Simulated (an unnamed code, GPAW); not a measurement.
# CdClF (model structure) sheet: optical absorption

Wanted: the polarisability per area and the absorbance of a CdClF (model structure) sheet. The structure is a model built here, which may or may not match a known phase. The cell is first relaxed with the unnamed code.

Main program and level: GPAW 26.7.0; DFT, revPBE, plane-wave PAW (GPAW data sets), scalar-relativistic, RPA, optical limit.

## Step 1: Set-up

The cell holds 3 atoms: 1 Cd, 1 Cl and 1 F. Cell: a = 3.603 Å, b = 3.603 Å, c = 28.881 Å, α = 90.0°, β = 90.0°, γ = 90.0°. The Cl of the upper face replaced by F in a single layer of CdCl2. Vacuum lies along c. The height across the vacuum is the one that the program set for its solve, not the one typed.

## Step 2: Relaxation

The structure was built or cut out here, so it is relaxed before any spectrum is computed.

This step: DFT, revPBE, plane-wave PAW, default files, scalar-relativistic, relaxation (unnamed code).

Contents of input.yaml:

```yaml
crystal:
  lattice:
    - [3.60258843, 0.0, 0.0]
    - [0.0, 3.60258843, 0.0]
    - [0.0, 0.0, 18.87485745]
  atoms:
    - { symbol: Cd, position: [0.0, 0.0, 0.5] }
    - { symbol: Cl, position: [0.5, 0.0, 0.43270721] }
    - { symbol: F, position: [0.0, 0.5, 0.56729279] }
  periodic: [true, true, false]
kpoints:
  mp_grid: { grid: [6, 6, 1] }
scf:
  occupations: { method: fermi_dirac, width: 0.05 }
hamiltonian:
  xc: revpbe
output:
  forces: true
  stress: true
relax:
  f_tol: 0.02
  max_steps: 50
  cell: {}
```

On the command line:

```sh
> dft run input.yaml --threads 1 --pin off --max-ram 4096MiB --backend cpu --events-out ev --progress --plain --runs-dir out
```

Numbers of over 12 decimals in the logs are rounded to 6 here.

The program printed:

```text
Warning: crystal.periodic: the lattice vector that does not repeat stood 0.000° off the slab's normal, 18.875 Å along it as the deck builds it. The run solves the slab on a vector along the normal, 28.881 Å long, with every atom where it was (on the deck's vector they left 16.33 Å outside them, and the widest stretch free of ions among them is 1.27 Å). A fractional position that the run reports is one of the run's ce [...]
crystal.periodic: the lattice vector that does not repeat stood 0.000° off the slab's normal, 18.875 Å along it as the deck builds it. The run solves the slab on a vector along the normal, 28.881 Å long, with every atom where it was (on the deck's vector they left 16.33 Å outside them, and the widest stretch free of ions among them is 1.27 Å). A fractional position that the run reports is one of the run's cell, which [...]
Engine: dft, aarch64-unknown-linux-gnu
Pseudopotentials: kind: paw
Pseudopotential: Cd, paw, valence charge 20, recommended cutoff 420 eV (normal), Cd.paw
Pseudopotential: Cl, paw, valence charge 7, recommended cutoff 420 eV (normal), Cl.paw
Pseudopotential: F, paw, valence charge 7, recommended cutoff 420 eV (normal), F.paw
Functional definition: revPBE
  parameter kappa = 1.245
  parameter beta = 0.066725
  exchange = pbe_x(kappa = kappa, mu = beta*pi^2/3)
  correlation = pbe_c(beta = beta)
Crystal: 3 atoms, lattice volume = 374.831 Å³
Basis set: ecut = 420 eV, 7265 PW (Γ), exchange–correlation on 50×50×400 points (8 copies of the dense FFT grid, shifted against one another)
Bands: 21, of which v1, the nominal top of the filled ones, is band 17 counted from 1 (16 counted from 0)
Symmetry: 4 space group operations
Space group: Pmm2 (ITA 25), of the structure as read, at distance tolerance 7.2e-5 Å
k-points: 16 of 36
Non-local potential: Cd, projectors of the file, l = 0: 3, l = 1: 2, l = 2: 2, l = 3: 1
Non-local potential: Cl, projectors of the file, l = 0: 2, l = 1: 2, l = 2: 2
Non-local potential: F, projectors of the file, l = 0: 2, l = 1: 2, l = 2: 1
PAW form: soft (Blöchl's): semilocal exchange-correlation on the pseudo side does not see the compensation charge
PAW frozen core: Cd, regenerated for the run's functional, and the local potential with it (the file was generated under x = pbe(κ = 0.804, μ = 0.219515), c = pbe(β = 0.066725))
PAW frozen core: Cl, regenerated for the run's functional, and the local potential with it (the file was generated under x = pbe(κ = 0.804, μ = 0.219515), c = pbe(β = 0.066725))
PAW frozen core: F, regenerated for the run's functional, and the local potential with it (the file was generated under x = pbe(κ = 0.804, μ = 0.219515), c = pbe(β = 0.066725))
PAW one-centre angular grid: Cd, 590 points (default); XC on 64 Gauss nodes
PAW one-centre angular grid: Cl, 110 points (default); XC on 64 Gauss nodes
PAW one-centre angular grid: F, 110 points (default); XC on 64 Gauss nodes
Initial density: superposition of atomic densities (neutral atoms: chi_scale 0, normalization atom), corrected by the library's trained network
Initial wavefunctions: pseudopotential atomic-orbital guess
Functional: x = revpbe(κ = 1.245, μ = 0.219515), c = pbe(β = 0.066725)
SCF iter   1: F=—  HF=-10153.260912 eV  |F-HF|=—  |Δ(HF+E_count)|=         —  Δρ=1.92e-3  dr2=1.39e-2  ethr=1.77e-3  ⟨swp⟩=12.6  Hψ=2549  notcnv=0
preconditioner: auto → Resta (q_TF=auto, 1.829 Å⁻¹)  ε∞=1.5  [insulator: Δε(μ)=4.191 eV  Ē_g=13.475 eV  σ=0.050 eV  W_gap=1.00  n_scr=36 (ndim 8)  ℏωp=9.8 eV  f_vac=0.816  D(μ)=0.00/eV (n_scr^D=0)  ε∞_Penn≈1.5  vacuum switching on, ρ_ref=1.3e-2 e/Å³]
SCF iter   2: F=—  HF=-10153.261664 eV  |F-HF|=—  |Δ(HF+E_count)|=   7.53e-4  Δρ=1.46e-3  dr2=5.45e-3  ethr=4.08e-5  ⟨swp⟩=3.1  Hψ=860  notcnv=0
SCF iter   3: F=—  HF=-10153.260690 eV  |F-HF|=—  |Δ(HF+E_count)|=   9.75e-4  Δρ=3.76e-4  dr2=5.69e-4  ethr=1.60e-5  ⟨swp⟩=2.3  Hψ=614  notcnv=0
SCF iter   4: F=—  HF=-10153.260978 eV  |F-HF|=—  |Δ(HF+E_count)|=   2.88e-4  Δρ=1.31e-4  dr2=9.00e-5  ethr=1.67e-6  ⟨swp⟩=3.4  Hψ=660  notcnv=0
SCF iter   5: F=—  HF=-10153.260925 eV  |F-HF|=—  |Δ(HF+E_count)|=   5.27e-5  Δρ=5.31e-5  dr2=9.97e-6  ethr=2.65e-7  ⟨swp⟩=2.9  Hψ=622  notcnv=0
SCF iter   6: F=—  HF=-10153.260936 eV  |F-HF|=—  |Δ(HF+E_count)|=   1.14e-5  Δρ=1.43e-5  dr2=6.59e-7  ethr=2.93e-8  ⟨swp⟩=2.9  Hψ=724  notcnv=0
SCF iter   7: F=-10153.260937 eV  HF=-10153.260937 eV  |F-HF|=1.29e-7  |Δ(HF+E_count)|=   1.90e-7  Δρ=4.51e-6  dr2=5.02e-8  ethr=2.94e-10  ⟨swp⟩=7.0  Hψ=1529  notcnv=0
SCF 1 converged in 7 iterations: F = -10153.260937 eV  dr2 = 5.02e-8
  greatest PAW one-centre occupation: 1.000 electrons in one spin orbital (limit 2), on the Cd atom at site 0 (counted from 0), in its partial waves of l = 1
relax step   1: F+E_penalty+E_count = -10153.26093676 eV  Δ(F+E_penalty+E_count) = +0.000e0 eV  max|allowed force component| = 4.426e0 eV/Å  Δτ_max = 0.0000 Å  P = +7.867 N/m  Ω = 374.831 Å³  fix = [c, alpha, beta]  reactions: c +0.000 N/m  (7 SCF iters, dr2 threshold 1.00e-7 eV, accepted)
Crystal: 3 atoms, lattice volume = 401.517 Å³
Basis set: ecut = 420 eV, 7829 PW (Γ), exchange–correlation on 50×50×400 points (8 copies of the dense FFT grid, shifted against one another)
Initial density: handed on by an earlier stage of this run
Initial wavefunctions: those handed on with the density
iter 1 solved again at ethr=5.75e-4 eV; its pass at ethr=3.10e-3 eV (dr2=1.95e-1 eV) is discarded
SCF iter   1: F=—  HF=-10154.177260 eV  |F-HF|=—  |Δ(HF+E_count)|=         —  Δρ=3.93e-3  dr2=1.97e-1  ethr=5.75e-4  ⟨swp⟩=2.0  Hψ=2581  notcnv=0
preconditioner: auto → Resta (q_TF=auto, 1.808 Å⁻¹)  ε∞=1.5  [insulator: Δε(μ)=3.933 eV  Ē_g=12.946 eV  σ=0.050 eV  W_gap=1.00  n_scr=40 (ndim 8)  ℏωp=9.4 eV  f_vac=0.815  D(μ)=0.00/eV (n_scr^D=0)  ε∞_Penn≈1.5  vacuum switching on, ρ_ref=1.2e-2 e/Å³]
SCF iter   2: F=—  HF=-10154.137079 eV  |F-HF|=—  |Δ(HF+E_count)|=   4.02e-2  Δρ=4.48e-3  dr2=6.14e-2  ethr=5.75e-4  ⟨swp⟩=5.4  Hψ=886  notcnv=0
SCF iter   3: F=—  HF=-10154.123808 eV  |F-HF|=—  |Δ(HF+E_count)|=   1.33e-2  Δρ=1.03e-3  dr2=4.63e-3  ethr=1.81e-4  ⟨swp⟩=3.1  Hψ=732  notcnv=0
SCF iter   4: F=—  HF=-10154.123256 eV  |F-HF|=—  |Δ(HF+E_count)|=   5.53e-4  Δρ=4.03e-4  dr2=4.96e-4  ethr=1.36e-5  ⟨swp⟩=2.8  Hψ=675  notcnv=0
SCF iter   5: F=—  HF=-10154.123364 eV  |F-HF|=—  |Δ(HF+E_count)|=   1.08e-4  Δρ=1.37e-4  dr2=4.86e-5  ethr=1.46e-6  ⟨swp⟩=2.2  Hψ=559  notcnv=0
SCF iter   6: F=—  HF=-10154.123327 eV  |F-HF|=—  |Δ(HF+E_count)|=   3.64e-5  Δρ=5.05e-5  dr2=9.02e-6  ethr=1.43e-7  ⟨swp⟩=2.9  Hψ=617  notcnv=0
[...]
SCF iter   7: F=-10154.235671 eV  HF=-10154.235671 eV  |F-HF|=8.24e-8  |Δ(HF+E_count)|=   9.20e-7  Δρ=4.36e-6  dr2=4.50e-8  ethr=8.82e-10  ⟨swp⟩=5.8  Hψ=1381  notcnv=0
SCF 3 converged in 7 iterations: F = -10154.235671 eV  dr2 = 4.50e-8
relax step   3: F+E_penalty+E_count = -10154.23567073 eV  Δ(F+E_penalty+E_count) = -1.123e-1 eV  max|allowed force component| = 3.301e-1 eV/Å  Δτ_max = 0.0428 Å  P = +1.090 N/m  Ω = 418.987 Å³  energy of the carried Pulay correction = -9.221e-3 eV  fix = [c, alpha, beta]  reactions: c +0.000 N/m  (7 SCF iters, dr2 threshold 3.00e-7 eV, accepted)
[... from here on, the SCF cycles and remarks between the steps are left out ...]
relax step   4: F+E_penalty+E_count = -10154.25828297 eV  Δ(F+E_penalty+E_count) = -2.261e-2 eV  max|allowed force component| = 3.495e-3 eV/Å  Δτ_max = 0.0235 Å  P = +0.203 N/m  Ω = 434.060 Å³  energy of the carried Pulay correction = -1.214e-2 eV  fix = [c, alpha, beta]  reactions: c +0.000 N/m  (6 SCF iters, dr2 threshold 3.00e-7 eV, accepted)
relax step   5: F+E_penalty+E_count = -10154.25915369 eV  Δ(F+E_penalty+E_count) = -8.707e-4 eV  max|allowed force component| = 3.688e-2 eV/Å  Δτ_max = 0.0099 Å  P = -0.004 N/m  Ω = 438.776 Å³  energy of the carried Pulay correction = -1.303e-2 eV  fix = [c, alpha, beta]  reactions: c +0.000 N/m  (6 SCF iters, dr2 threshold 2.06e-7 eV, accepted)
relax step   6: F+E_penalty+E_count = -10154.25933264 eV  Δ(F+E_penalty+E_count) = -1.790e-4 eV  max|allowed force component| = 9.709e-3 eV/Å  Δτ_max = 0.0104 Å  P = +0.017 N/m  Ω = 439.784 Å³  energy of the carried Pulay correction = -1.322e-2 eV  fix = [c, alpha, beta]  reactions: c +0.000 N/m  (6 SCF iters, dr2 threshold 8.50e-8 eV, accepted)
relax step   7: F+E_penalty+E_count = -10154.30772593 eV  Δ(F+E_penalty+E_count) = -4.839e-2 eV  max|allowed force component| = 1.003e-2 eV/Å  Δτ_max = 0.0000 Å  P = +0.611 N/m  Ω = 439.784 Å³  fix = [c, alpha, beta]  reactions: c +0.000 N/m  stress off target by 8.34e-1 N/m on what of the cell is left free  SCF on the basis re-selected at this cell (its energy is not comparable with the rows above)  (9 SCF iters)
relax step   8: F+E_penalty+E_count = -10154.32005758 eV  Δ(F+E_penalty+E_count) = -1.233e-2 eV  max|allowed force component| = 1.619e-2 eV/Å  Δτ_max = 0.0363 Å  P = +0.285 N/m  Ω = 453.215 Å³  energy of the carried Pulay correction = -2.903e-3 eV  fix = [c, alpha, beta]  reactions: c +0.000 N/m  (7 SCF iters, dr2 threshold 3.00e-7 eV, accepted)
relax step   9: F+E_penalty+E_count = -10154.32197686 eV  Δ(F+E_penalty+E_count) = -1.919e-3 eV  max|allowed force component| = 1.282e-2 eV/Å  Δτ_max = 0.0511 Å  P = -0.009 N/m  Ω = 469.506 Å³  energy of the carried Pulay correction = -7.529e-3 eV  fix = [c, alpha, beta]  reactions: c +0.000 N/m  (7 SCF iters, dr2 threshold 2.79e-7 eV, accepted)
relax step  10: F+E_penalty+E_count = -10154.33124157 eV  Δ(F+E_penalty+E_count) = -9.265e-3 eV  max|allowed force component| = 1.344e-2 eV/Å  Δτ_max = 0.0000 Å  P = +0.041 N/m  Ω = 469.506 Å³  fix = [c, alpha, beta]  reactions: c +0.000 N/m  stress off target by 6.61e-2 N/m on what of the cell is left free  SCF on the basis re-selected at this cell (its energy is not comparable with the rows above)  (8 SCF iters)
relax step  11: F+E_penalty+E_count = -10154.33097280 eV  Δ(F+E_penalty+E_count) = +2.688e-4 eV  max|allowed force component| = 5.605e-3 eV/Å  Δτ_max = 0.0100 Å  P = -0.007 N/m  Ω = 472.369 Å³  energy of the carried Pulay correction = -5.382e-4 eV  fix = [c, alpha, beta]  reactions: c +0.000 N/m  (7 SCF iters, dr2 threshold 6.94e-9 eV, accepted)
iter 1 solved again at ethr=3.19e-6 eV; its pass at ethr=3.10e-3 eV (dr2=1.08e-3 eV) is discarded
SCF iter   1: F=—  HF=-10154.331513 eV  |F-HF|=—  |Δ(HF+E_count)|=         —  Δρ=1.88e-5  dr2=2.35e-7  ethr=3.19e-6  ⟨swp⟩=3.9  Hψ=3255  notcnv=0
eigensolver tolerance schedule: the retry pair's looser diagonalisation over-reported the residual by 4610.93 of it (diagonalisation noise at an unbounded share of the residual, at the tolerance the schedule requests for it); recorded, not acted on — ethr = c·dr2/N_el stays at c = 1.0e-1
preconditioner: auto → Resta (q_TF=auto, 1.760 Å⁻¹)  ε∞=1.5  [insulator: Δε(μ)=3.242 eV  Ē_g=12.752 eV  σ=0.050 eV  W_gap=1.00  n_scr=48 (ndim 8)  ℏωp=8.7 eV  f_vac=0.826  D(μ)=0.00/eV (n_scr^D=0)  ε∞_Penn≈1.5  vacuum switching on, ρ_ref=1.2e-2 e/Å³]
SCF iter   2: F=—  HF=-10154.331494 eV  |F-HF|=—  |Δ(HF+E_count)|=   1.84e-5  Δρ=8.99e-6  dr2=1.30e-7  ethr=6.91e-10  ⟨swp⟩=4.3  Hψ=910  notcnv=0
SCF iter   3: F=—  HF=-10154.331531 eV  |F-HF|=—  |Δ(HF+E_count)|=   3.67e-5  Δρ=5.37e-6  dr2=2.59e-8  ethr=3.82e-10  ⟨swp⟩=2.1  Hψ=535  notcnv=0
SCF iter   4: F=—  HF=-10154.331556 eV  |F-HF|=—  |Δ(HF+E_count)|=   2.52e-5  Δρ=6.76e-7  dr2=3.00e-9  ethr=7.63e-11  ⟨swp⟩=2.8  Hψ=612  notcnv=0
SCF iter   5: F=—  HF=-10154.331557 eV  |F-HF|=—  |Δ(HF+E_count)|=   4.80e-7  Δρ=2.61e-7  dr2=1.48e-10  ethr=8.83e-12  ⟨swp⟩=2.9  Hψ=465  notcnv=0
SCF iter   6: F=-10154.331557 eV  HF=-10154.331557 eV  |F-HF|=9.49e-8  |Δ(HF+E_count)|=   1.83e-7  Δρ=1.14e-7  dr2=1.78e-11  ethr=1.00e-12  ⟨swp⟩=6.8  Hψ=2135  notcnv=0
SCF 12 converged in 6 iterations: F = -10154.331557 eV  dr2 = 1.78e-11
relax step  12: F+E_penalty+E_count = -10154.33155687 eV  Δ(F+E_penalty+E_count) = -5.841e-4 eV  max|allowed force component| = 5.563e-3 eV/Å  Δτ_max = 0.0000 Å  P = -0.005 N/m  Ω = 472.369 Å³  fix = [c, alpha, beta]  reactions: c +0.000 N/m  stress off target by 1.84e-2 N/m on what of the cell is left free  SCF on the basis re-selected at this cell (its energy is not comparable with the rows above)  (6 SCF iters)
basis re-selected at this cell: Δ(F+E_penalty+E_count) = -5.841e-4 eV, ΔP = +0.003 N/m vs the last step (what re-selecting the basis moved, of the pressure what is left beyond the Pulay correction that the steps carried, after the strain that the cell walked since its last selection, with what the two solves' SCF thresholds leave and, on support functions, any second-order correction that the steps lacked; it is no m [...]
SCF converged after 6 iterations
Free energy (F): -10154.331557 eV
Harris-Foulkes:  -10154.331557 eV  (|F-HF|=9.49e-8)
Internal energy: -10154.331557 eV  (E = F + TS)
E sigma→0 (E₀):  -10154.331557 eV
Fermi energy:    -5.958433 eV
--- Per-component energies (eV) ---
  E_band       = -971.008770
  E_kinetic    = 870.337937
  E_local      = -44701.187934  (includes V_loc(G=0)·N_el)
  E_nonlocal   = 135.730516
  E_hartree    = 21886.459353
  E_xc         = -362.804009
  E_vxc        = -443.422036  (∫ρ·V_xc dr)
  E_paw        = -4954.423084  (= ΣΔE_a)
  E_vpaw       = -605.388383  (= ΣTr[D̂ρ^β])
  E_aug_tail   = 0.002150  (compensation charges beyond the density's cutoff)
  E_ewald      = 16971.681805
  E_core_change = -0.128291  (= ΣΔE_core)
  E_smearing   = -0.000000  (= −TS)
  E_closure    = 0.000000  (closes the sum)
  Σ components = -10154.331557   (vs F -10154.331557, Δ=0.00e0)
--- Forces (eV/Å), atoms counted from 1 ---
  atom   1  Cd     0.00000000     0.00000000     0.00262645
  atom   2  Cl     0.00000000     0.00000000     0.00293613
  atom   3  F      0.00000000     0.00000000    -0.00556360
  max |Σ_I F_I| component: 1.02e-6 eV/Å
--- 2D stress c σ (N/m, compression-positive) ---
        0.009234       0.000000       0.000000
        0.000000      -0.018436       0.000000
        0.000000       0.000000       0.000000
  P = ½ c Tr σ = -0.0046 N/m
--- Relaxed structure (9 steps of the walk, 9 accepted, 3 SCFs on fresh bases) ---
  F+E_penalty+E_count = -10154.33155687 eV   max|allowed force component| = 5.563e-3 eV/Å   (the final SCF, on the basis selected at the relaxed cell)
  cell:  # Å, volume = 472.3695 Å³
    - [4.211946, 0.0, 0.0]
    - [0.0, 3.883232, 0.0]
    - [0.0, 0.0, 28.880567]
  atoms:
    - { symbol: Cd, position: [0.0, 0.0, 0.331300] }
    - { symbol: Cl, position: [0.5, 0.0, 0.283247] }
    - { symbol: F, position: [0.0, 0.5, 0.365776] }
```

It took 2.2 min on 1 thread of Arm Neoverse V1, shared host; peak memory 0.56 GiB.

With the open boundary the program solves in a cell lengthened to 28.9 Å along the normal; volumes below are of that cell.

Step by step:

```csv
step,energy less that of the first step (eV),largest force component (eV/Å),volume (Å³)
1,0.0000,4.4262,374.83
2,-0.8624,1.1931,401.52
3,-0.9747,0.3301,418.99
4,-0.9973,0.0035,434.06
5,-0.9982,0.0369,438.78
6,-0.9984,0.0097,439.78
7*,-1.0468,0.0100,439.78
8,-1.0591,0.0162,453.21
9,-1.0610,0.0128,469.51
10*,-1.0703,0.0134,469.51
11,-1.0700,0.0056,472.37
12*,-1.0706,0.0056,472.37
```

Relaxation steps marked * repeat the geometry before them on a plane-wave basis chosen anew for their cell, so energy and pressure can jump there.

Forces are held to the 4 operations that the run works with; a distortion that breaks them can't arise in this run.

```csv
cell as run,before,after,change
a (Å),3.603,4.212,+16.9 %
b (Å),3.603,3.883,+7.8 %
```

The atoms that moved most (Å, along periodic axes as changes of fractional coordinates times the final cell, across vacuum about the mean position):

```csv
atom,dx,dy,dz,length
F3,0.000,0.000,-0.144,0.144
Cd1,0.000,0.000,0.131,0.131
Cl2,0.000,0.000,0.013,0.013
```

Final coordinates:

```cif
data_structure
_symmetry_space_group_name_H-M 'P 1'
_symmetry_Int_Tables_number 1
_cell_length_a 4.2119
_cell_length_b 3.8832
_cell_length_c 28.8806
_cell_angle_alpha 90.000
_cell_angle_beta 90.000
_cell_angle_gamma 90.000
_cell_volume 472.37
loop_
_atom_site_label
_atom_site_type_symbol
_atom_site_fract_x
_atom_site_fract_y
_atom_site_fract_z
_atom_site_occupancy
Cd1 Cd 0.00000 0.00000 0.33130 1
Cl2 Cl 0.50000 0.00000 0.28325 1
F3 F 0.00000 0.50000 0.36578 1
```

The relaxation ends with a largest force component of 0.0056 eV/Å.

(Continued in part 2 of 2.)

[Machine, clock and banner lines and Python warnings are left out of the logs.]

[Logs are printed without paths, hosts, clocks, repeated set-up lines and the standing remarks that a program may print on its own settings, such as how far it seeks lower states.]

[Hosts, paths, dates, database ids (printed as entryN), source tags and the programs' standing remarks are cut or masked in the printed files.]
